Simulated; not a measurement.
**NiO (Fm-3m): phonons up a ladder of methods**

Which level is worth its cost for the vibrations of NiO (Fm-3m)?

Calculated with an electronic-structure code; DFT PBEsol, scalar-relativistic, plane waves, PAW; PAW set soft_1, in the first sound run; inputs show where later runs differ.

**1. Set-up**

Symmetry: Fm-3m, No. 225, cubic system. Conventional cell: a = 4.172 Å, b = 4.172 Å, c = 4.172 Å, α = 90.00°, β = 90.00°, γ = 90.00°. Nearest to Ni lie 6 O at 2.09 Å. Nearest to O lie 6 Ni at 2.09 Å. Farther neighbours and most contacts between anions are not listed.

**2. A magnetic order at the starting cell, 2 atoms**

Phonons depend on the magnetic state, so simple orders are compared first, at the starting cell. This run starts ferromagnetic.

Input file input.yaml:

```yaml
crystal:
  lattice:
    - [0.0, 2.0859016414, 2.0859016414]
    - [2.0859016414, 0.0, 2.0859016414]
    - [2.0859016414, 2.0859016414, 0.0]
  atoms:
    - { symbol: Ni, position: [0.0, 0.0, 0.0], spin: 2.0 }
    - { symbol: O, position: [0.5, 0.5, 0.5], spin: 1.0 }
kpoints:
  mp_grid: { grid: [12, 12, 12] }
hamiltonian:
  xc: pbesol
  pseudopotentials: { kind: paw, paw: { folder: soft_1 }, xc_functional: pbe }
scf:
  occupations: { method: gaussian, width: 0.05 }
  max_iter: 100
output:
  forces: true
  stress: true
  eigenvalues: true
  populations: true
magnetization:
  spin_polarized: true
```

Launch:

```bash
> dft run input.yaml --threads 4 --pin off --max-ram 16384MiB --backend cpu --events-out ev --progress --plain --runs-dir out
```

Numbers of over 12 decimals in the logs are rounded to 6 here.

The program printed:

```text
Engine: dft, aarch64-unknown-linux-gnu
Pseudopotentials: kind: paw
Pseudopotential: Ni, paw, valence charge 18, recommended cutoff 420 eV (normal), soft_1/Ni.paw
Pseudopotential: O, paw, valence charge 6, recommended cutoff 420 eV (normal), soft_1/O.paw
Functional definition: PBEsol
  exchange = pbesol_x
  correlation = pbesol_c
[...]
k-point 2 ↑: bands = [... 8 lower, 11.8153, 11.8153, 12.1222, 12.8403, 12.8403, 17.1769, 28.0451, 31.6968, ... 2 higher]
  k-point 71 ↓: bands = [... 8 lower, 13.2201, 13.2201, 13.6135, 14.2498, 15.0007, 23.0431, 24.9888, 24.9888, ... 2 higher]
--- Löwdin populations: 2 sites ---
  site symbol       q [e]    m [muB]
     0     Ni     17.0004     1.2177
     1      O      6.8803     0.3248
  spilling = 0.004975 (of n_electrons = 24.000000)
[key lines of the parts left out:]
SCF converged after 27 iterations
Magnetization: 1.5419 μB (12.7709 up, 11.2291 down)
Free energy (F): -6364.268424 eV
Fermi energy:    14.232577 eV
P = ⅓ Tr σ = -6.2930 GPa (-62.930 kbar)
```

Run time: 3.8 s. Hardware: 4 threads of Arm Neoverse V1, shared host; peak memory 0.3 GiB; 12 s of CPU time.

This step gave:

- magnetization: 1.542 μB
- absolute magnetization: 1.547 μB
- site moments: 1.248, 0.2451 μB
- pressure: -6.293 GPa
- volume per atom: 9.076 Å³
- gap on the k-mesh: 0 eV

The cell carries a net spin moment of 1.54 μB and an absolute one of 1.55 μB.

**3. A magnetic order at the starting cell, 4 atoms**

Phonons depend on the magnetic state, so simple orders are compared first, at the starting cell. This run starts antiferromagnetic, q = (0.5, 0.5, 0.5).

System of this step: NiO (Fm-3m). The structure is cubic, space group Fm-3m (No. 225). The conventional cell has a = 4.172 Å, b = 4.172 Å, c = 4.172 Å, α = 90.00°, β = 90.00°, γ = 90.00°. Ni has 6 O at 2.09 Å nearest. O has 6 Ni at 2.09 Å nearest. Farther neighbours and most contacts between anions are not listed.

input.yaml, the sections that differ from step 2:

```yaml
crystal:
  lattice:
    - [2.0859016414, 0.0, -2.0859016414]
    - [2.0859016414, -2.0859016414, 0.0]
    - [-2.0859016414, -2.0859016414, -4.1718032828]
  atoms:
    - { symbol: Ni, position: [0.0, 0.5, 0.5], spin: -2.0 }
    - { symbol: Ni, position: [0.0, 0.0, 0.0], spin: 2.0 }
    - { symbol: O, position: [0.5, 0.25, 0.75], spin: -1.0 }
    - { symbol: O, position: [0.5, 0.75, 0.25], spin: 1.0 }
# kpoints, hamiltonian, scf, output, magnetization: as in step 2
```

The program printed:

```text
[...]
Crystal: 4 atoms, lattice volume = 36.303 Å³
Basis set: ecut = 420 eV, 683 PW (Γ), exchange–correlation on 40×40×72 points (8 copies of the dense FFT grid, shifted against one another)
Bands: 33, of which v1, the nominal top of the filled ones, is band 24 counted from 1 (23 counted from 0)
Symmetry: 6 space group operations
[...]
k-point 188 ↓: bands = [... 20 lower, 13.1449, 13.3120, 13.5205, 13.5842, 15.0966, 15.2453, 22.9708, 23.1110, ... 5 higher]
--- Löwdin populations: 4 sites ---
  site symbol       q [e]    m [muB]
     0     Ni     16.9987    -1.2726
     1     Ni     16.9987     1.2726
     2      O      6.8826    -0.0000
     3      O      6.8826     0.0000
  spilling = 0.004943 (of n_electrons = 48.000000)
[key lines of the parts left out:]
SCF converged after 12 iterations
Magnetization: 0.0000 μB (24.0000 up, 24.0000 down)
Free energy (F): -12729.056132 eV
Fermi energy:    14.100625 eV
P = ⅓ Tr σ = -7.5567 GPa (-75.567 kbar)
```

Elapsed: 12 s, on 4 threads; peak memory 0.55 GiB.

At this level the gap is 0.75 eV on the k-mesh of the self-consistent run, which can miss the band edges. The cell carries a net spin moment of 0.00 μB and an absolute one of 2.90 μB, so the moments cancel.

**4. A magnetic order at the starting cell, 4 atoms (run 2)**

Phonons depend on the magnetic state, so simple orders are compared first, at the starting cell. This run starts antiferromagnetic, q = (0.5, 0.5, 0).

input.yaml, the sections that differ from step 3:

```yaml
crystal:
  lattice:
    - [2.0859016414, -2.0859016414, 0.0]
    - [-2.0859016414, -2.0859016414, 0.0]
    - [0.0, 0.0, -4.1718032828]
  atoms:
    - { symbol: Ni, position: [0.5, 0.5, 0.5], spin: -2.0 }
    - { symbol: Ni, position: [0.0, 0.0, 0.0], spin: 2.0 }
    - { symbol: O, position: [0.5, 0.5, 0.0], spin: -1.0 }
    - { symbol: O, position: [0.0, 0.0, 0.5], spin: 1.0 }
kpoints:
  mp_grid: { grid: [10, 10, 8] }
# hamiltonian, scf, output, magnetization: as in step 3
```

The program printed:

```text
[...]
Crystal: 4 atoms, lattice volume = 36.303 Å³
Basis set: ecut = 420 eV, 681 PW (Γ), exchange–correlation on 40×40×60 points (8 copies of the dense FFT grid, shifted against one another)
Bands: 33, of which v1, the nominal top of the filled ones, is band 24 counted from 1 (23 counted from 0)
Symmetry: 16 space group operations
[...]
k-point 104 ↓: bands = [... 20 lower, 13.1830, 13.1830, 13.4478, 13.6012, 14.0971, 14.8318, 22.6480, 22.9327, ... 5 higher]
--- Löwdin populations: 4 sites ---
  site symbol       q [e]    m [muB]
     0     Ni     17.0317    -0.9732
     1     Ni     17.0317     0.9732
     2      O      6.8518     0.0807
     3      O      6.8518    -0.0807
  spilling = 0.004855 (of n_electrons = 48.000000)
[key lines of the parts left out:]
SCF converged after 2 iterations
Magnetization: 0.0000 μB (24.0000 up, 24.0000 down)
Free energy (F): -12728.475905 eV
Fermi energy:    14.199848 eV
P = ⅓ Tr σ = -8.0624 GPa (-80.624 kbar)
```

Run time: 34 s. Hardware: 4 threads; peak memory 0.99 GiB; 2.1 min of CPU time.

The cell carries a net spin moment of 0.00 μB and an absolute one of 2.21 μB, so the moments cancel.

**5. The series together**

Times are for 4 threads of Arm Neoverse V1, shared host. Results by setting:

| no. | k-mesh | magnetization (μB) | absolute magnetization (μB) | pressure (GPa) | gap on the k-mesh (eV) | time | memory (GiB) |
| --- | --- | --- | --- | --- | --- | --- | --- |
| 1 | 12×12×12 | 1.542 | 1.547 | -6.293 | 0 | 3.8 s | 0.30 |
| 2 | 12×12×12 | 0 | 2.903 | -7.557 | 0.7464 | 12 s | 0.55 |
| 3 | 10×10×8 | 8.47e-6 | 2.208 | -8.062 | 0 | 34 s | 0.99 |

**6. The orders compared**

An antiferromagnetic start is carried into the relaxation if it ends more than 3 meV per atom below the ferromagnetic start.

Numbers from this step:

| Item | Value |
| --- | --- |
| start carried on | antiferromagnetic, q = (0.5, 0.5, 0.5) |

Orders, by row:

| starting order | atoms | energy from the first start (meV/atom) | largest moment (μB) | gap on mesh (eV) | net moment of the cell (μB) | order kept |
| --- | --- | --- | --- | --- | --- | --- |
| ferromagnetic | 2 | 0 | 1.25 | 0 | 1.54 | yes |
| antiferromagnetic, q = (0.5, 0.5, 0.5) | 4 | -130.2 | 1.31 | 0.75 | 0 | yes |
| antiferromagnetic, q = (0.5, 0.5, 0) | 4 | 15.4 | 0.98 | 0 | 0 | yes |

The start carried on is the antiferromagnetic, q = (0.5, 0.5, 0.5) one.

[end of part 1 of 4]

[Logs are printed without paths, hosts, clocks, repeated set-up lines and the standing remarks that a program may print on its own settings, such as how far it seeks lower states.]

[Hosts, paths, dates, database ids (printed as entryN), source tags and the programs' standing remarks are cut or masked in the printed files.]
